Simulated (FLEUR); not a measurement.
# FeCo (Wairauite): magnetism against the volume, part 2 of 2

Aim: follow the moments and order energies of FeCo (Wairauite) as the volume changes.

FLEUR MaX-R8.1; PBE; all-electron FLAPW, Dirac cores, scalar-relativistic bands.

So far, largest spin moment in the muffin-tin sphere (μB): step 2 (factor 1, start ferro ++) 2.85; step 3 (factor 1, start antiferro q=(0,1/2,1/2) +-+-) 2.74; step 5 (factor 1.12, start ferro ++) 2.97.

## (6) Factor 1.12, start antiferro q=(0,1/2,1/2) +-+-

The k list default-1 (kpts.xml, not shown) is a Γ-centred 10×5×10 mesh.

Contents of inp.xml:

```
<?xml version="1.0" encoding="UTF-8" standalone="no"?>
<fleurInput fleurInputVersion="0.39">
   <comment>
      FeCo
   </comment>
   <calculationSetup>
      <cutoffs Kmax="3.76" Gmax="11.3" GmaxXC="11.3" numbands="0"/>
      <scfLoop itmax="110" minDistance="0.00002" maxIterBroyd="15" imix="Anderson" alpha="0.05" precondParam="0.0" spinf="2.0" sdNocoIR="T"/>
      <coreElectrons ctail="T" frcor="F" kcrel="0" coretail_lmax="0"/>
      <xcFunctional name="pbe" relativisticCorrections="F"/>
      <magnetism jspins="2"/>
      <soc l_soc="F" theta="0.0" phi="0.0" spav="F"/>
      <expertModes spex="0" secvar="F"/>
      <geometryOptimization l_f="F" forcealpha="1.0" forcemix="BFGS" epsdisp="0.00001" epsforce="0.00001"/>
      <ldaU l_linMix="F" mixParam="0.05" spinf="1.0"/>
   </calculationSetup>
   <cell>
      <bzIntegration valenceElectrons="66.0" mode="hist" fermiSmearingEnergy="0.00183747">
         <kPointListSelection listName="default-1"/>
         <xi:include xmlns:xi="http://www.w3.org/2001/XInclude" href="kpts.xml"> </xi:include>
      </bzIntegration>
      <xi:include xmlns:xi="http://www.w3.org/2001/XInclude" href="sym.xml"> </xi:include>
      <bulkLattice scale="1.0">
         <bravaisMatrix>
            <row-1>    5.6068006494395286     0.0000000000000000     0.0000000000000000</row-1>
            <row-2>    0.0000000000000000    11.2136012988790572     0.0000000000000000</row-2>
            <row-3>    0.0000000000000000     5.6068006494395286     5.6068006494395286</row-3>
         </bravaisMatrix>
      </bulkLattice>
   </cell>
   <atomSpecies>
      <species name="Iron (Fe) 2.801" element="Fe" atomicNumber="26">
         <mtSphere radius="2.18" gridPoints="721" logIncrement="0.017"/>
         <atomicCutoffs lmax="8" lnonsphr="6"/>
         <electronConfig flipSpins="F">
            <coreConfig>(1s1/2) (2s1/2) (2p1/2) (2p3/2)</coreConfig>
            <valenceConfig>(3s1/2) (3p1/2) (3p3/2) (4s1/2) (3d3/2) (3d5/2)</valenceConfig>
            <stateOccupation state="(3d3/2)" spinUp="1.4005" spinDown="0.9995"/>
            <stateOccupation state="(3d5/2)" spinUp="3.0" spinDown="0.6"/>
         </electronConfig>
         <energyParameters s="4" p="4" d="3" f="4"/>
         <lo type="SCLO" l="0" n="3" eDeriv="0"/>
         <lo type="SCLO" l="1" n="3" eDeriv="0"/>
      </species>
      <species name="Iron (Fe) -2.801" element="Fe" atomicNumber="26">
         <mtSphere radius="2.18" gridPoints="721" logIncrement="0.017"/>
         <atomicCutoffs lmax="8" lnonsphr="6"/>
         <electronConfig flipSpins="F">
            <coreConfig>(1s1/2) (2s1/2) (2p1/2) (2p3/2)</coreConfig>
            <valenceConfig>(3s1/2) (3p1/2) (3p3/2) (4s1/2) (3d3/2) (3d5/2)</valenceConfig>
            <stateOccupation state="(3d3/2)" spinUp="0.9995" spinDown="1.4005"/>
            <stateOccupation state="(3d5/2)" spinUp="0.6" spinDown="3.0"/>
         </electronConfig>
         <energyParameters s="4" p="4" d="3" f="4"/>
         <lo type="SCLO" l="0" n="3" eDeriv="0"/>
         <lo type="SCLO" l="1" n="3" eDeriv="0"/>
      </species>
      <species name="Cobalt (Co2.000" element="Co" atomicNumber="27">
         <mtSphere radius="2.18" gridPoints="721" logIncrement="0.017"/>
         <atomicCutoffs lmax="8" lnonsphr="6"/>
         <electronConfig flipSpins="F">
            <coreConfig>(1s1/2) (2s1/2) (2p1/2) (2p3/2)</coreConfig>
            <valenceConfig>(3s1/2) (3p1/2) (3p3/2) (4s1/2) (3d3/2) (3d5/2)</valenceConfig>
            <stateOccupation state="(3d3/2)" spinUp="1.5" spinDown="1.3"/>
            <stateOccupation state="(3d5/2)" spinUp="3.0" spinDown="1.2"/>
         </electronConfig>
         <energyParameters s="4" p="4" d="3" f="4"/>
         <lo type="SCLO" l="0" n="3" eDeriv="0"/>
         <lo type="SCLO" l="1" n="3" eDeriv="0"/>
      </species>
      <species name="Cobalt (Co-2.000" element="Co" atomicNumber="27">
         <mtSphere radius="2.18" gridPoints="721" logIncrement="0.017"/>
         <atomicCutoffs lmax="8" lnonsphr="6"/>
         <electronConfig flipSpins="F">
            <coreConfig>(1s1/2) (2s1/2) (2p1/2) (2p3/2)</coreConfig>
            <valenceConfig>(3s1/2) (3p1/2) (3p3/2) (4s1/2) (3d3/2) (3d5/2)</valenceConfig>
            <stateOccupation state="(3d3/2)" spinUp="1.3" spinDown="1.5"/>
            <stateOccupation state="(3d5/2)" spinUp="1.2" spinDown="3.0"/>
         </electronConfig>
         <energyParameters s="4" p="4" d="3" f="4"/>
         <lo type="SCLO" l="0" n="3" eDeriv="0"/>
         <lo type="SCLO" l="1" n="3" eDeriv="0"/>
      </species>
   </atomSpecies>
   <atomGroups>
      <atomGroup species="Iron (Fe) 2.801">
         <relPos label="                   1">1.000/2.000 .0000000000 1.000/2.000</relPos>
         <force calculate="T" relaxXYZ="TTT"/>
      </atomGroup>
      <atomGroup species="Iron (Fe) -2.801">
         <relPos label="                   2">1.000/2.000 1.000/2.000 1.000/2.000</relPos>
         <force calculate="T" relaxXYZ="TTT"/>
      </atomGroup>
      <atomGroup species="Cobalt (Co2.000">
         <relPos label="                   3">.0000000000 .0000000000 .0000000000</relPos>
         <force calculate="T" relaxXYZ="TTT"/>
      </atomGroup>
      <atomGroup species="Cobalt (Co-2.000">
         <relPos label="                   4">.0000000000 1.000/2.000 .0000000000</relPos>
         <force calculate="T" relaxXYZ="TTT"/>
      </atomGroup>
   </atomGroups>
   <output dos="F" band="F" slice="F">
      <bandDOS minEnergy="-.5*Htr" maxEnergy="0.5*Htr" sigma="0.015" storeEVData="T"/>
      <plotting iplot="0" polar="F">
         <plot TwoD="T" vec1="  1.0  0.0  0.0" vec2="  0.0  1.0  0.0" vec3="  0.0  0.0  1.0" zero="  0.0  0.0  0.0" file="plot"/>
      </plotting>
      <moessbauerParams electricFieldGradient="F" isomerShift="F" coreHyperfine="F" valenceHyperfine="F"/>
   </output>
</fleurInput>
```

Contents of crystal.txt:

```
FeCo
&input film=F cartesian=F /
2.96699112980  0.00000000000  0.00000000000
0.00000000000  5.93398225960  0.00000000000
0.00000000000  2.96699112980  2.96699112980
1.8897261246
1.0 1.0 1.0

4
26 0.50000000000  0.00000000000  0.50000000000 : 2.801
26 0.50000000000  0.50000000000  0.50000000000 : -2.801
27 0.00000000000  0.00000000000  0.00000000000 : 2.000
27 0.00000000000  0.50000000000  0.00000000000 : -2.000

&kpt div1=10 div2=5 div3=10 gamma=T /
```

Started as:

```bash
OMP_NUM_THREADS=1 inpgen -f crystal.txt > inpgen.log  # inp.xml is then edited as shown
OMP_NUM_THREADS=1 mpirun -n 4 fleur_MPI > fleur.log
```

Elapsed: 3.4 min, on 4 MPI ranks of Arm Neoverse V2, shared host; peak memory 0.38 GiB; 14 min of CPU time.

Read from the output:

```yaml
free_energy: -145104.8735 eV
program_s_band_gap_on_this_mesh_in_a_metal_only_a_level_spacing: 1.60e-8 eV
magnetization: 0 μB
final_state: antiferromagnetic
largest_moment: 2.923 μB
```

After 40 cycles the largest moment stands at 2.92 μB.

## (7) All points

In all 27 runs were made at the factors 0.88, 0.91, 0.94, 0.97, 1, 1.03, 1.06, 1.09 and 1.12, of which 25 converged. The tables hold the factors at which the parallel start converged, and CPU times count converged runs alone. Differences are of free energies.

Final states:

```csv
volume factor,ferro ++,"antiferro q=(0,1/2,1/2) +-+-",no spin polarisation,CPU time (s)
0.88,ferromagnetic,-,non-magnetic,55.1
0.91,ferromagnetic,-,non-magnetic,53.37
0.94,ferromagnetic,antiferromagnetic,non-magnetic,927.3
0.97,ferromagnetic,antiferromagnetic,non-magnetic,856.5
1,ferromagnetic,antiferromagnetic,non-magnetic,764.5
1.03,ferromagnetic,antiferromagnetic,non-magnetic,786.9
1.06,ferromagnetic,antiferromagnetic,non-magnetic,792.5
1.09,ferromagnetic,antiferromagnetic,non-magnetic,820.6
1.12,ferromagnetic,antiferromagnetic,non-magnetic,881
```

The energy over the lowest point, ferro ++ by volume factor:

```csv
volume factor,"energy over the lowest point, ferro ++ (meV a primitive cell)"
0.8800,221
0.9100,108
0.9400,37.4
0.9700,3.19
1.0000,0
1.0300,20.3
1.0600,59.2
1.0900,119
1.1200,190
```

The largest sphere moment by volume factor:

```csv
volume factor,ferro ++ (μB),"antiferro q=(0,1/2,1/2) +-+- (μB)"
0.8800,2.67,-
0.9100,2.73,-
0.9400,2.77,2.58
0.9700,2.81,2.67
1.0000,2.85,2.74
1.0300,2.88,2.79
1.0600,2.92,2.84
1.0900,2.95,2.88
1.1200,2.97,2.92
```

The net moment, ferro ++ by volume factor:

```csv
volume factor,"net moment, ferro ++ (μB a primitive cell)"
0.8800,4.37
0.9100,4.43
0.9400,4.49
0.9700,4.53
1.0000,4.56
1.0300,4.61
1.0600,4.65
1.0900,4.69
1.1200,4.72
```

Energy less that of the parallel start against volume factor; values in meV a seeded atom:

```csv
volume factor,"antiferro q=(0,1/2,1/2) +-+-",no spin polarisation
0.8800,-,436
0.9100,-,484
0.9400,270,529
0.9700,281,571
1.0000,291,612
1.0300,298,650
1.0600,305,687
1.0900,310,722
1.1200,314,756
```

## (8) Outcome

```yaml
largest_moment_parallel_start: 2.67 μB at 0.88, 2.97 μB at 1.12
net_moment_parallel_start: 4.37 to 4.72 μB a primitive cell
start_antiferro_q_0_1_over_2_1_over_2_less_the_parallel_start: +269.7 meV at 0.94, +314.1 meV at 1.12, a seeded atom
spinless_run_less_the_parallel_start: +436.0 meV at 0.88, +755.9 meV at 1.12, a seeded atom
```

What this shows: The largest moment of the parallel start goes from 2.67 μB at 0.88 to 2.97 μB at 1.12. Its energy is least at 1 of the points run. The start antiferro q=(0,1/2,1/2) +-+- lies over the parallel start at every point where both finished. The spinless run lies over the parallel start at every point where both finished. The opposed order is one of several, taken for its small cell; another can lie lower, so the scan does not name the ground state. Atoms were not relaxed at any point.

[Logs and program files are shortened in this print: banners, set-up blocks, solver, clock and traceback lines can be left out without a mark of their own.]

[Logs are printed without paths, hosts, clocks, repeated set-up lines and the standing remarks that a program may print on its own settings, such as how far it seeks lower states.]

[Hosts, paths, dates, database ids (printed as entryN), source tags and the programs' standing remarks are cut or masked in the printed files.]

[Where a cell is said to come from a database of computed structures, the database is the Materials Project.]
